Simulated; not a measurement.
# CaCu2S2: which magnetic order is lowest

A self-consistent run ends on one state, which hangs on the start. Several orders of CaCu2S2 are therefore started and their energies compared.

Program: an electronic-structure code. Level of theory: PBEsol with U = 6 eV on Cu d; plane-wave spin-polarised DFT, collinear, default PAW files, self-consistent single point. Results are calculated unless marked as measured.

Report form: the programs' logs are mostly left out.

**1. Starting point**

Symmetry: P-3m1, No. 164, trigonal system. The conventional cell has a = 3.940 Å, b = 3.940 Å, c = 6.523 Å, α = 90.00°, β = 90.00°, γ = 120.00°. Nearest to Ca lie 6 S at 2.81 Å. Cu has 4 S at 2.41 Å nearest. Nearest to S lie 4 Cu at 2.41 Å and 3 Ca at 2.81 Å. Farther neighbours and most contacts between anions are not listed.

**2. Order 1, typed as ferro ++**

A self-consistent run from these starting moments shows which magnetic state they lead to.

All moments start parallel, the simplest order.

Contents of input.yaml:

```yaml
crystal:
  lattice:
    - [3.94, 0.0, 0.0]
    - [-1.97, 3.4121400909, 0.0]
    - [0.0, 0.0, 6.523]
  atoms:
    - { symbol: Ca, position: [0.0, 0.0, 0.0] }
    - { symbol: Cu, position: [0.3333333333, 0.6666666667, 0.37649], spin: 1.0 }
    - { symbol: Cu, position: [0.6666666667, 0.3333333333, 0.62351], spin: 1.0 }
    - { symbol: S, position: [0.3333333333, 0.6666666667, 0.7463] }
    - { symbol: S, position: [0.6666666667, 0.3333333333, 0.2537] }
magnetization:
  spin_polarized: true
kpoints:
  mp_grid: { grid: [8, 8, 4] }
hamiltonian:
  xc: pbesol
  hubbard:
    sites: [{ species: Cu, l: d, u_eff: 6.0 }]
    projectors: ortho-atomic
scf:
  occupations: { method: fermi_dirac, width: 0.05 }
checkpoint:
  write: ground.run
  compress: false
  write_wavefunctions: false
  write_every: 100000
```

Run with:

```console
$ dft run input.yaml --threads 4 --pin off --max-ram 8192MiB --backend cpu --events-out ev --progress --plain --runs-dir out
```

Run time: 6.5 s. Hardware: 4 threads of Arm Neoverse V1, shared host; peak memory 0.53 GiB; 23 s of CPU time.

The site moment vanishes on all atoms.

The run ends non-magnetic by the rule used here (no moment over 0.15 μB; the largest is 0.000).

**3. Order 2, typed as antiferro +−**

Now an order with opposed moments, at the same cutoff and smearing.

input.yaml: that of step 2 with these lines changed.

```diff
@@ -8,3 +8,3 @@
     - { symbol: Cu, position: [0.3333333333, 0.6666666667, 0.37649], spin: 1.0 }
-    - { symbol: Cu, position: [0.6666666667, 0.3333333333, 0.62351], spin: 1.0 }
+    - { symbol: Cu, position: [0.6666666667, 0.3333333333, 0.62351], spin: -1.0 }
     - { symbol: S, position: [0.3333333333, 0.6666666667, 0.7463] }
```

The job ended after 10 s (4 threads; peak memory 0.5 GiB; 39 s of CPU time).

The site moment vanishes on all atoms.

The run ends non-magnetic by the rule used here (no moment over 0.15 μB; the largest is 0.000).

**4. Order 3, typed as antiferro q=(0,1/2,0) +−−+**

Wavevectors q are in fractions of the reciprocal vectors of the first cell as typed.

This order needs a doubled cell of 10 atoms.

input.yaml, the sections that differ from step 3:

```yaml
crystal:
  lattice:
    - [3.94, 0.0, 0.0]
    - [-3.94, 6.8242801818, 0.0]
    - [0.0, 0.0, 6.523]
  atoms:
    - { symbol: Ca, position: [0.0, 0.0, 0.0] }
    - { symbol: Ca, position: [0.0, 0.5, 0.0] }
    - { symbol: Cu, position: [0.3333333333, 0.3333333334, 0.37649], spin: 1.0 }
    - { symbol: Cu, position: [0.3333333333, 0.8333333333, 0.37649], spin: -1.0 }
    - { symbol: Cu, position: [0.6666666667, 0.1666666666, 0.62351], spin: -1.0 }
    - { symbol: Cu, position: [0.6666666667, 0.6666666666, 0.62351], spin: 1.0 }
    - { symbol: S, position: [0.3333333333, 0.3333333334, 0.7463] }
    - { symbol: S, position: [0.3333333333, 0.8333333333, 0.7463] }
    - { symbol: S, position: [0.6666666667, 0.1666666666, 0.2537] }
    - { symbol: S, position: [0.6666666667, 0.6666666666, 0.2537] }
kpoints:
  mp_grid: { grid: [8, 4, 4] }
# magnetization, hamiltonian, scf, checkpoint: as in step 3
```

Elapsed: 33 s, on 4 threads; peak memory 1.3 GiB.

The site moment vanishes on all atoms.

The run ends non-magnetic by the rule used here (no moment over 0.15 μB; the largest is 0.000).

**5. Run 4 (antiferro q=(0,1/2,1/2) +−−+)**

The cell is doubled to 10 atoms to hold this order.

This run holds the same structure in another cell (c 6.523 → 7.621 Å, α 90.0 → 58.9°, β 90.0 → 105.0°).

input.yaml, the sections that differ from step 4:

```yaml
crystal:
  lattice:
    - [3.94, 0.0, 0.0]
    - [-3.94, 6.8242801818, 0.0]
    - [-1.97, 3.4121400909, 6.523]
  atoms:
    - { symbol: Ca, position: [0.0, 0.0, 0.0] }
    - { symbol: Ca, position: [0.0, 0.5, 0.0] }
    - { symbol: Cu, position: [0.3333333333, 0.1450883333, 0.37649], spin: 1.0 }
    - { symbol: Cu, position: [0.3333333333, 0.6450883333, 0.37649], spin: -1.0 }
    - { symbol: Cu, position: [0.6666666667, 0.8549116666, 0.62351], spin: -1.0 }
    - { symbol: Cu, position: [0.6666666667, 0.3549116666, 0.62351], spin: 1.0 }
    - { symbol: S, position: [0.3333333333, 0.9601833334, 0.7463] }
    - { symbol: S, position: [0.3333333333, 0.4601833333, 0.7463] }
    - { symbol: S, position: [0.6666666667, 0.0398166666, 0.2537] }
    - { symbol: S, position: [0.6666666667, 0.5398166666, 0.2537] }
kpoints:
  mp_grid: { grid: [8, 8, 8] }
# magnetization, hamiltonian, scf, checkpoint: as in step 4
```

Run time: 1.9 min. Hardware: 4 threads; peak memory 3 GiB.

The run ends non-magnetic by the rule used here (no moment over 0.15 μB; the largest is 0.000), 0.0561 meV an atom below the first run in free energy.

**6. Summary of results**

| Item | Value |
| --- | --- |
| lowest state found | non-magnetic |
| starts that kept a moment | 0 of 4 |

What this shows: None of the 4 starts keeps a moment, so these runs find no magnetism at this level; orders in larger cells may still exist. The runs' energies spread over 0.056 meV an atom.

What this leaves open: The k meshes of the cells are not all equivalent, which blurs small differences. Only the starts of this study were tried; further patterns, canted and longer-period orders are not in the ranking. The cell is a database entry; whether it is the phase that this substance takes at low temperature was not checked, so the results belong to this structure alone.

[Logs and program files are shortened in this print: banners, set-up blocks, solver, clock and traceback lines can be left out without a mark of their own.]

[Logs are printed without paths, hosts, clocks, repeated set-up lines and the standing remarks that a program may print on its own settings, such as how far it seeks lower states.]

[Hosts, paths, dates, database ids (printed as entryN), source tags and the programs' standing remarks are cut or masked in the printed files.]

[Where a cell is said to come from a database of computed structures, the database is the Materials Project.]
